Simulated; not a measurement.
## Al2O3 (R-3c): H_i (bond centre, by O), q = +1

One charge state (+1) of a hydrogen interstitial in Al2O3 (R-3c), run in a cell of 80 host atoms with 1 H put in.

Calculated with an electronic-structure code; plane-wave PAW DFT, PBEsol; relaxation and single points of a defect supercell at fixed charge in a uniform background.

## Step 1: Set-up

The cell holds 81 atoms: 32 Al, 48 O and 1 H. Cell: a = 10.278 Å, b = 10.278 Å, c = 10.278 Å, α = 55.3°, β = 55.3°, γ = 55.3°. It derives from Al2O3 (space group R-3c). Nearest the centre at fractional (0.526, 0.352, 0.449): H81 at 0.00 Å, Al2 at 0.93 Å, O49 at 0.93 Å, O18 at 2.13 Å, O47 at 2.19 Å, O26 at 2.24 Å, Al53 at 2.24 Å, O20 at 2.24 Å. The cell carries charge +1.

The host's dielectric constants go in as inputs: (3.29, 3.29, 3.26) for the electrons alone, (9.66, 9.66, 11.75) with the ions, from a response run on this crystal (DFPT, PBEsol) at that run's own cell.

The cell's shortest repeat is 9.5 Å.

## Step 2: Relaxing the atoms, PBEsol

Each atom starts 0.05 Å or so off its site in a random direction. Forces are taken at one point at (¼, ¼, ¼). The cell holds 1 electron fewer than the neutral one, with a uniform background that keeps it neutral on the whole.

Contents of qp1.relax/input.yaml:

```yaml
crystal:
  lattice:
    - [4.77330533, 2.75586912, 8.67524507]
    - [-4.77330533, 2.75586912, 8.67524507]
    - [0.0, -5.51173823, 8.67524507]
  atoms:
    - { symbol: Al, position: [0.3239766, 0.3239766, 0.3239766] }
    - { symbol: Al, position: [0.4260234, 0.4260234, 0.4260234] }
    - { symbol: Al, position: [0.0739766, 0.0739766, 0.0739766] }
    - { symbol: Al, position: [0.1760234, 0.1760234, 0.1760234] }
    - { symbol: O, position: [0.22208415, 0.02791585, 0.375] }
    - { symbol: O, position: [0.47208415, 0.125, 0.27791585] }
    - { symbol: O, position: [0.02791585, 0.375, 0.22208415] }
    - { symbol: O, position: [0.375, 0.22208415, 0.02791585] }
    - { symbol: O, position: [0.125, 0.27791585, 0.47208415] }
    - { symbol: O, position: [0.27791585, 0.47208415, 0.125] }
    - { symbol: Al, position: [0.3239766, 0.3239766, 0.8239766] }
    - { symbol: Al, position: [0.4260234, 0.4260234, 0.9260234] }
    - { symbol: Al, position: [0.0739766, 0.0739766, 0.5739766] }
    - { symbol: Al, position: [0.1760234, 0.1760234, 0.6760234] }
    - { symbol: O, position: [0.22208415, 0.02791585, 0.875] }
    - { symbol: O, position: [0.47208415, 0.125, 0.77791585] }
    - { symbol: O, position: [0.02791585, 0.375, 0.72208415] }
    - { symbol: O, position: [0.375, 0.22208415, 0.52791585] }
    - { symbol: O, position: [0.125, 0.27791585, 0.97208415] }
    - { symbol: O, position: [0.27791585, 0.47208415, 0.625] }
    - { symbol: Al, position: [0.3239766, 0.8239766, 0.3239766] }
    - { symbol: Al, position: [0.4260234, 0.9260234, 0.4260234] }
    - { symbol: Al, position: [0.0739766, 0.5739766, 0.0739766] }
    - { symbol: Al, position: [0.1760234, 0.6760234, 0.1760234] }
    - { symbol: O, position: [0.22208415, 0.52791585, 0.375] }
    - { symbol: O, position: [0.47208415, 0.625, 0.27791585] }
    - { symbol: O, position: [0.02791585, 0.875, 0.22208415] }
    - { symbol: O, position: [0.375, 0.72208415, 0.02791585] }
    - { symbol: O, position: [0.125, 0.77791585, 0.47208415] }
    - { symbol: O, position: [0.27791585, 0.97208415, 0.125] }
    - { symbol: Al, position: [0.3239766, 0.8239766, 0.8239766] }
    - { symbol: Al, position: [0.4260234, 0.9260234, 0.9260234] }
    - { symbol: Al, position: [0.0739766, 0.5739766, 0.5739766] }
    - { symbol: Al, position: [0.1760234, 0.6760234, 0.6760234] }
    - { symbol: O, position: [0.22208415, 0.52791585, 0.875] }
    - { symbol: O, position: [0.47208415, 0.625, 0.77791585] }
    - { symbol: O, position: [0.02791585, 0.875, 0.72208415] }
    - { symbol: O, position: [0.375, 0.72208415, 0.52791585] }
    - { symbol: O, position: [0.125, 0.77791585, 0.97208415] }
    - { symbol: O, position: [0.27791585, 0.97208415, 0.625] }
    - { symbol: Al, position: [0.8239766, 0.3239766, 0.3239766] }
    - { symbol: Al, position: [0.9260234, 0.4260234, 0.4260234] }
    - { symbol: Al, position: [0.5739766, 0.0739766, 0.0739766] }
    - { symbol: Al, position: [0.6760234, 0.1760234, 0.1760234] }
    - { symbol: O, position: [0.72208415, 0.02791585, 0.375] }
    - { symbol: O, position: [0.97208415, 0.125, 0.27791585] }
    - { symbol: O, position: [0.52791585, 0.375, 0.22208415] }
    - { symbol: O, position: [0.875, 0.22208415, 0.02791585] }
    - { symbol: O, position: [0.625, 0.27791585, 0.47208415] }
    - { symbol: O, position: [0.77791585, 0.47208415, 0.125] }
    - { symbol: Al, position: [0.8239766, 0.3239766, 0.8239766] }
    - { symbol: Al, position: [0.9260234, 0.4260234, 0.9260234] }
    - { symbol: Al, position: [0.5739766, 0.0739766, 0.5739766] }
    - { symbol: Al, position: [0.6760234, 0.1760234, 0.6760234] }
    - { symbol: O, position: [0.72208415, 0.02791585, 0.875] }
    - { symbol: O, position: [0.97208415, 0.125, 0.77791585] }
    - { symbol: O, position: [0.52791585, 0.375, 0.72208415] }
    - { symbol: O, position: [0.875, 0.22208415, 0.52791585] }
    - { symbol: O, position: [0.625, 0.27791585, 0.97208415] }
    - { symbol: O, position: [0.77791585, 0.47208415, 0.625] }
    - { symbol: Al, position: [0.8239766, 0.8239766, 0.3239766] }
    - { symbol: Al, position: [0.9260234, 0.9260234, 0.4260234] }
    - { symbol: Al, position: [0.5739766, 0.5739766, 0.0739766] }
    - { symbol: Al, position: [0.6760234, 0.6760234, 0.1760234] }
    - { symbol: O, position: [0.72208415, 0.52791585, 0.375] }
    - { symbol: O, position: [0.97208415, 0.625, 0.27791585] }
    - { symbol: O, position: [0.52791585, 0.875, 0.22208415] }
    - { symbol: O, position: [0.875, 0.72208415, 0.02791585] }
    - { symbol: O, position: [0.625, 0.77791585, 0.47208415] }
    - { symbol: O, position: [0.77791585, 0.97208415, 0.125] }
    - { symbol: Al, position: [0.8239766, 0.8239766, 0.8239766] }
    - { symbol: Al, position: [0.9260234, 0.9260234, 0.9260234] }
    - { symbol: Al, position: [0.5739766, 0.5739766, 0.5739766] }
    - { symbol: Al, position: [0.6760234, 0.6760234, 0.6760234] }
    - { symbol: O, position: [0.72208415, 0.52791585, 0.875] }
    - { symbol: O, position: [0.97208415, 0.625, 0.77791585] }
    - { symbol: O, position: [0.52791585, 0.875, 0.72208415] }
    - { symbol: O, position: [0.875, 0.72208415, 0.52791585] }
    - { symbol: O, position: [0.625, 0.77791585, 0.97208415] }
    - { symbol: O, position: [0.77791585, 0.97208415, 0.625] }
    - { symbol: H, position: [0.525524, 0.35206, 0.448988] }
  host:
    repeats: [2, 2, 2]
    atoms:
      - { symbol: Al, position: [0.6479532, 0.6479532, 0.6479532] }
      - { symbol: Al, position: [0.8520468, 0.8520468, 0.8520468] }
      # ... 8 more atoms of the perfect host
total_charge: 1
basis:
  ecutwfc: 420
  xc_grid: 2
hamiltonian:
  xc: pbesol
  pseudopotentials: { kind: paw, paw: { folder: soft_1 }, xc_functional: pbe }
kpoints:
  mp_grid: { grid: [1, 1, 1], shift: [0.25, 0.25, 0.25] }
scf:
  occupations: { method: fixed }
  max_iter: 80
output:
  forces: true
  charged_corrections:
    epsilon: [3.29, 3.29, 3.26]
    static_epsilon: [9.66, 9.66, 11.75]
    defect_position: [0.525524, 0.35206, 0.448988]
relax:
  f_tol: 0.02
  max_steps: 80
  random_displacement: { amplitude: 0.05, seed: 3671 }
checkpoint:
  write: "../qp1.relax.run"
  compress: false
  write_wavefunctions: true
  write_every: 100000
```

Started as:

```
$ dft run input.yaml --threads 4 --pin off --max-ram 7536MiB --backend cpu --events-out ev --progress --plain --runs-dir out
```

Numbers of over 12 decimals in the logs are rounded to 6 here.

Output:

```text
[... repeated set-up lines and file paths are left out, and long positions are rounded to six places ...]
Engine: dft, x86_64-unknown-linux-gnu
Pseudopotentials: kind: paw
Pseudopotential: Al, paw, valence charge 3, recommended cutoff 420 eV (normal), soft_1/Al.paw
Pseudopotential: O, paw, valence charge 6, recommended cutoff 420 eV (normal), soft_1/O.paw
Pseudopotential: H, paw, valence charge 1, recommended cutoff 420 eV (normal), soft_1/H.paw
Functional definition: PBEsol
  exchange = pbesol_x
  correlation = pbesol_c
Crystal: 81 atoms, lattice volume = 684.717 Å³
Basis set: ecut = 420 eV, 13355 PW (Γ), exchange–correlation on 144×144×144 points (8 copies of the dense FFT grid, shifted against one another)
Bands: 273, of which v1, the nominal top of the filled ones, is band 192 counted from 1 (191 counted from 0)
Symmetry: 1 space group operations
k-points: 1
Non-local potential: Al, projectors of the file, l = 0: 2, l = 1: 2, l = 2: 1
Non-local potential: O, projectors of the file, l = 0: 2, l = 1: 2, l = 2: 1
Non-local potential: H, projectors of the file, l = 0: 2, l = 1: 1
PAW form: soft (Blöchl's): semilocal exchange-correlation on the pseudo side does not see the compensation charge
PAW frozen core: Al, regenerated for the run's functional, and the local potential with it (the file was generated under x = pbe(κ = 0.804, μ = 0.219515), c = pbe(β = 0.066725))
PAW frozen core: O, regenerated for the run's functional, and the local potential with it (the file was generated under x = pbe(κ = 0.804, μ = 0.219515), c = pbe(β = 0.066725))
PAW one-centre angular grid: Al, 110 points (default); XC on 64 Gauss nodes
PAW one-centre angular grid: O, 110 points (default); XC on 64 Gauss nodes
PAW one-centre angular grid: H, 110 points (default); XC on 64 Gauss nodes
Initial density: superposition of atomic densities (chi_scale 0.1, normalization cell, long waves kept (reshape's long-wave potential 0.06 eV rms))
Initial wavefunctions: pseudopotential atomic-orbital guess
Functional: x = pbesol(κ = 0.804, μ = 0.123457), c = pbesol(β = 0.046)
SCF iter   1: F=—  HF=-43872.535141 eV  |F-HF|=—  |Δ(HF+E_count)|=         —  Δρ=1.25e-1  dr2=1.01e2  ethr=3.10e-3  ⟨swp⟩=6.0  Hψ=878  notcnv=0  defer=79
preconditioner: auto → Resta (q_TF=auto, 2.478 Å⁻¹)  ε∞=3.3  [insulator: Δε(μ)=6.656 eV  Ē_g=18.416 eV  n_scr=174 (ndim 8)  ℏωp=27.8 eV  f_vac=0.000  ε∞_Penn≈3.3]
SCF iter   2: F=—  HF=-43844.914710 eV  |F-HF|=—  |Δ(HF+E_count)|=    2.76e1  Δρ=4.34e-2  dr2=6.51e0  ethr=3.10e-3  ⟨swp⟩=3.0  Hψ=478  notcnv=0  defer=79
SCF iter   3: F=—  HF=-43843.434477 eV  |F-HF|=—  |Δ(HF+E_count)|=    1.48e0  Δρ=2.15e-2  dr2=1.82e0  ethr=1.69e-3  ⟨swp⟩=2.0  Hψ=283  notcnv=0  defer=79
SCF iter   4: F=—  HF=-43843.094901 eV  |F-HF|=—  |Δ(HF+E_count)|=   3.40e-1  Δρ=2.12e-3  dr2=1.87e-2  ethr=4.75e-4  ⟨swp⟩=3.0  Hψ=390  notcnv=0  defer=79
SCF iter   5: F=—  HF=-43843.098659 eV  |F-HF|=—  |Δ(HF+E_count)|=   3.76e-3  Δρ=1.08e-3  dr2=5.45e-3  ethr=4.88e-6  ⟨swp⟩=3.0  Hψ=477  notcnv=0  defer=79
SCF iter   6: F=—  HF=-43843.099275 eV  |F-HF|=—  |Δ(HF+E_count)|=   6.16e-4  Δρ=3.15e-4  dr2=5.21e-4  ethr=1.42e-6  ⟨swp⟩=3.0  Hψ=391  notcnv=0  defer=79
SCF iter   7: F=—  HF=-43843.099447 eV  |F-HF|=—  |Δ(HF+E_count)|=   1.73e-4  Δρ=1.47e-4  dr2=1.07e-4  ethr=1.36e-7  ⟨swp⟩=3.0  Hψ=390  notcnv=0  defer=79
SCF iter   8: F=-43843.099445 eV  HF=-43843.099444 eV  |F-HF|=8.82e-7  |Δ(HF+E_count)|=   3.76e-6  Δρ=2.21e-5  dr2=3.14e-6  ethr=2.60e-9  ⟨swp⟩=3.0  Hψ=991  notcnv=0
SCF 1 converged in 8 iterations: F = -43843.099445 eV  dr2 = 3.14e-6
  greatest PAW one-centre occupation: 0.868 electrons in one spin orbital (limit 2), on the O atom at site 48 (counted from 0), in its partial waves of l = 0
relax step   1: F+E_penalty+E_count = -43843.09944461 eV  Δ(F+E_penalty+E_count) = +0.000e0 eV  max|allowed force component| = 3.341e1 eV/Å  Δτ_max = 0.0000 Å  (8 SCF iters, dr2 threshold 1.00e-5 eV, accepted)
[... the SCF cycles and remarks between the steps are left out from here to the last step ...]
relax step   2: F+E_penalty+E_count = -43849.36363584 eV  Δ(F+E_penalty+E_count) = -6.264e0 eV  max|allowed force component| = 1.589e1 eV/Å  Δτ_max = 0.1110 Å  (6 SCF iters, dr2 threshold 1.00e-4 eV, accepted)
relax step   3: F+E_penalty+E_count = -43852.29509246 eV  Δ(F+E_penalty+E_count) = -2.931e0 eV  max|allowed force component| = 7.914e0 eV/Å  Δτ_max = 0.2000 Å  (6 SCF iters, dr2 threshold 1.00e-4 eV, accepted)
relax step   4: F+E_penalty+E_count = -43853.81673542 eV  Δ(F+E_penalty+E_count) = -1.522e0 eV  max|allowed force component| = 3.550e0 eV/Å  Δτ_max = 0.1948 Å  (5 SCF iters, dr2 threshold 1.00e-4 eV, accepted)
relax step   5: F+E_penalty+E_count = -43854.41382573 eV  Δ(F+E_penalty+E_count) = -5.971e-1 eV  max|allowed force component| = 2.087e0 eV/Å  Δτ_max = 0.2000 Å  (5 SCF iters, dr2 threshold 1.00e-4 eV, accepted)
relax step   6: F+E_penalty+E_count = -43854.80851598 eV  Δ(F+E_penalty+E_count) = -3.947e-1 eV  max|allowed force component| = 1.267e0 eV/Å  Δτ_max = 0.1924 Å  (5 SCF iters, dr2 threshold 1.00e-4 eV, accepted)
relax step   7: F+E_penalty+E_count = -43855.07807185 eV  Δ(F+E_penalty+E_count) = -2.696e-1 eV  max|allowed force component| = 1.433e0 eV/Å  Δτ_max = 0.2000 Å  (5 SCF iters, dr2 threshold 1.00e-4 eV, accepted)
relax step   8: F+E_penalty+E_count = -43855.34045435 eV  Δ(F+E_penalty+E_count) = -2.624e-1 eV  max|allowed force component| = 8.355e-1 eV/Å  Δτ_max = 0.2000 Å  (5 SCF iters, dr2 threshold 1.00e-4 eV, accepted)
relax step   9: F+E_penalty+E_count = -43855.52281659 eV  Δ(F+E_penalty+E_count) = -1.824e-1 eV  max|allowed force component| = 4.785e-1 eV/Å  Δτ_max = 0.2000 Å  (5 SCF iters, dr2 threshold 1.00e-4 eV, accepted)
relax step  10: F+E_penalty+E_count = -43855.58649918 eV  Δ(F+E_penalty+E_count) = -6.368e-2 eV  max|allowed force component| = 1.366e-1 eV/Å  Δτ_max = 0.2000 Å  (5 SCF iters, dr2 threshold 7.51e-5 eV, accepted)
relax step  11: F+E_penalty+E_count = -43855.61462592 eV  Δ(F+E_penalty+E_count) = -2.813e-2 eV  max|allowed force component| = 1.475e-1 eV/Å  Δτ_max = 0.2000 Å  (6 SCF iters, dr2 threshold 1.52e-6 eV, accepted)
relax step  12: F+E_penalty+E_count = -43855.59882488 eV  Δ(F+E_penalty+E_count) = +1.580e-2 eV  max|allowed force component| = 5.135e-1 eV/Å  Δτ_max = 0.1952 Å  (6 SCF iters, dr2 threshold 1.77e-6 eV, rejected (line search))
relax step  13: F+E_penalty+E_count = -43855.62231900 eV  Δ(F+E_penalty+E_count) = -7.693e-3 eV  max|allowed force component| = 3.210e-2 eV/Å  Δτ_max = 0.0930 Å  (7 SCF iters, accepted)
SCF iter   1: F=—  HF=-43855.621982 eV  |F-HF|=—  |Δ(HF+E_count)|=         —  Δρ=1.18e-4  dr2=7.92e-5  ethr=8.96e-8  ⟨swp⟩=4.0  Hψ=534  notcnv=0  defer=79
SCF iter   2: F=—  HF=-43855.622427 eV  |F-HF|=—  |Δ(HF+E_count)|=   4.45e-4  Δρ=5.82e-5  dr2=1.96e-5  ethr=2.06e-8  ⟨swp⟩=2.0  Hψ=396  notcnv=0  defer=77
SCF iter   3: F=—  HF=-43855.622422 eV  |F-HF|=—  |Δ(HF+E_count)|=   5.38e-6  Δρ=2.04e-5  dr2=1.94e-6  ethr=5.10e-9  ⟨swp⟩=2.0  Hψ=388  notcnv=0  defer=77
SCF iter   4: F=—  HF=-43855.622421 eV  |F-HF|=—  |Δ(HF+E_count)|=   4.39e-7  Δρ=5.04e-6  dr2=1.31e-7  ethr=5.06e-10  ⟨swp⟩=2.0  Hψ=388  notcnv=0  defer=77
SCF iter   5: F=-43855.622421 eV  HF=-43855.622421 eV  |F-HF|=1.00e-8  |Δ(HF+E_count)|=   1.58e-8  Δρ=1.74e-6  dr2=1.44e-8  ethr=2.60e-11  ⟨swp⟩=4.0  Hψ=732  notcnv=0
SCF 14 converged in 5 iterations: F = -43855.622421 eV  dr2 = 1.44e-8
relax step  14: F+E_penalty+E_count = -43855.62242127 eV  Δ(F+E_penalty+E_count) = -1.023e-4 eV  max|allowed force component| = 3.885e-3 eV/Å  Δτ_max = 0.0022 Å  (5 SCF iters, accepted)
NSCF: frozen V_eff on 1 k-points
the band table was solved once a step of the walk had ended and its energy, with any forces and stress, was formed, with the checks that follow a solve (1382 applications of the Hamiltonian). They found nothing against the state; [...]
SCF converged after 5 iterations
Free energy (F): -43855.622421 eV
Harris-Foulkes:  -43855.622421 eV  (|F-HF|=1.00e-8)
Internal energy: -43855.622421 eV  (E = F + TS)
E sigma→0 (E₀):  -43855.622421 eV
Fermi energy:    7.493827 eV
--- Per-component energies (eV) ---
  E_band       = 448.030280
  E_kinetic    = 9093.711133
  E_local      = -15702.024111  (includes V_loc(G=0)·N_el)
  E_nonlocal   = 2825.696768
  E_hartree    = 5935.188996
  E_xc         = -4679.891337
  E_vxc        = -5414.370296  (∫ρ·V_xc dr)
  E_paw        = -22178.522551  (= ΣΔE_a)
  E_vpaw       = -2225.395492  (= ΣTr[D̂ρ^β])
  E_aug_tail   = 0.037178  (compensation charges beyond the density's cutoff)
  E_ewald      = -19152.124768
  E_core_change = 2.306270  (= ΣΔE_core)
  E_smearing   = -0.000000  (= −TS)
  E_closure    = -0.000000  (closes the sum)
  E_deformation_potential = 18.603674  (in the stress; not in F)
  Σ components = -43855.622421   (vs F -43855.622421, Δ=0.00e0)
--- Forces (eV/Å), atoms counted from 1 ---
  atom   1  Al    -0.00093066     0.00045478    -0.00155004
  atom   2  Al    -0.00388534     0.00220046    -0.00174425
  [... 15 atoms left out ...]
  atom  18  O      0.00134019    -0.00059812     0.00011489
  [... 1 atom left out ...]
  atom  20  O      0.00030798    -0.00070462     0.00099557
  [... 5 atoms left out ...]
  atom  26  O     -0.00053284     0.00003947     0.00043804
  [... 14 atoms left out ...]
  atom  41  Al     0.00326713     0.00141533     0.00146128
  [... 5 atoms left out ...]
  atom  47  O      0.00120637    -0.00116706    -0.00069050
  [... 1 atom left out ...]
  atom  49  O      0.00105301     0.00237285     0.00003655
  [... 3 atoms left out ...]
  atom  53  Al     0.00284565    -0.00210194    -0.00186259
  atom  54  Al     0.00065543     0.00222545     0.00284340
  [... 26 atoms left out ...]
  atom  81  H     -0.00100015    -0.00144867     0.00192910
  max |Σ_I F_I| component: 5.54e-6 eV/Å
--- Charged-cell corrections in eV (Makov–Payne, q = +1.000 e, ε = [9.660, 9.660, 11.750]) ---
  F (periodic)     = -43855.622421  (uncorrected; the corrections below are reported, never added to it)
  E_corr1          = +0.228800  (monopole, q²α_M/2ε̄L, of the cell on which ε is isotropic)
  F Makov-Payne    = -43855.393622  (F + E_corr1; no measured alignment; for a localised charge, not one spread in a band: unchecked)
  no potential alignment in this run, which stands beside a crystal: run the host's input off dft write-host-input, and read the two finished runs by dft place-levels (neither reads a slab, a wire or a sheet, whose cell leaves a vacuum)
--- Band table (eV) ---
  k-point 0: bands = ["-12.2859", "-11.3845", "-10.9308", "-10.5737", [... 265 left out ...] "20.5902", "20.6095", "20.6613", "20.6883"]
--- Relaxed structure (14 steps of the walk, 13 accepted, 0 SCFs on fresh bases) ---
  F+E_penalty+E_count = -43855.62242127 eV   max|allowed force component| = 3.885e-3 eV/Å
  atoms:
    - { symbol: Al, position: [0.320977, 0.321868, 0.321480] }
    - { symbol: Al, position: [0.411492, 0.433891, 0.416888] }
    [... 15 atoms left out ...]
    - { symbol: O, position: [0.374479, 0.222703, 0.526185] }
    [... 1 atom left out ...]
    - { symbol: O, position: [0.278884, 0.471131, 0.621283] }
    [... 5 atoms left out ...]
    - { symbol: O, position: [0.469380, 0.625574, 0.276423] }
    [... 14 atoms left out ...]
    - { symbol: Al, position: [0.833699, 0.326988, 0.315358] }
    [... 5 atoms left out ...]
    - { symbol: O, position: [0.524665, 0.376396, 0.220468] }
    [... 1 atom left out ...]
    - { symbol: O, position: [0.617411, 0.299047, 0.465291] }
    [... 3 atoms left out ...]
    - { symbol: Al, position: [0.568092, 0.068606, 0.579523] }
    - { symbol: Al, position: [0.685225, 0.160797, 0.687956] }
    [... 26 atoms left out ...]
    - { symbol: H, position: [0.567722, 0.373641, 0.530191] }
```

Run time: 53 s. Hardware: 4 threads of Intel Xeon 6975P-C (Granite Rapids), shared host; peak memory 1.4 GiB; 3.1 min of CPU time.

Relaxation path:

```csv
step,energy less that of the first step (eV),largest force component (eV/Å)
1,0.0000,33.4098
2,-6.2642,15.8865
3,-9.1956,7.9139
4,-10.7173,3.5504
5,-11.3144,2.0874
6,-11.7091,1.2665
7,-11.9786,1.4335
8,-12.2410,0.8355
9,-12.4234,0.4785
10,-12.4871,0.1366
11,-12.5152,0.1475
12,-12.4994,0.5135
13,-12.5229,0.0321
14,-12.5230,0.0039
```

Relaxation step 12 was tried and not accepted.

The atoms that moved most (Å, from the sites as typed, ahead of the random displacement, the mean shift of all atoms taken out):

```csv
atom,dx,dy,dz,length
H81,0.100,-0.270,1.257,1.289
Al2,-0.105,0.034,-0.138,0.177
O49,-0.135,0.077,0.058,0.166
Al54,0.118,-0.080,0.050,0.152
O57,0.036,0.077,-0.083,0.119
Al41,0.034,0.085,0.035,0.098
Al53,-0.001,-0.060,-0.050,0.078
Al1,-0.003,0.002,-0.067,0.067
```

The largest force component ends at 0.0039 eV/Å, within the tolerance of 0.02 eV/Å. The energy fell by 12.52 eV, counted from the randomly displaced start.

Neighbours of H81 at the end:

```csv
atom,distance (Å)
O49,1.021
O57,1.665
Al54,2.015
Al2,2.120
O65,2.167
O20,2.284
Al41,2.330
Al73,2.418
```

[end of part 1 of 2]

[Logs are printed without paths, hosts, clocks, repeated set-up lines and the standing remarks that a program may print on its own settings, such as how far it seeks lower states.]

[Hosts, paths, dates, database ids (printed as entryN), source tags and the programs' standing remarks are cut or masked in the printed files.]

[A defect's name tells the site on which it was built; relaxed atoms can leave that site.]

[For some hosts the program warned that the k-mesh of the response run may be too coarse for force constants and the static dielectric constant; such warnings are not shown here.]
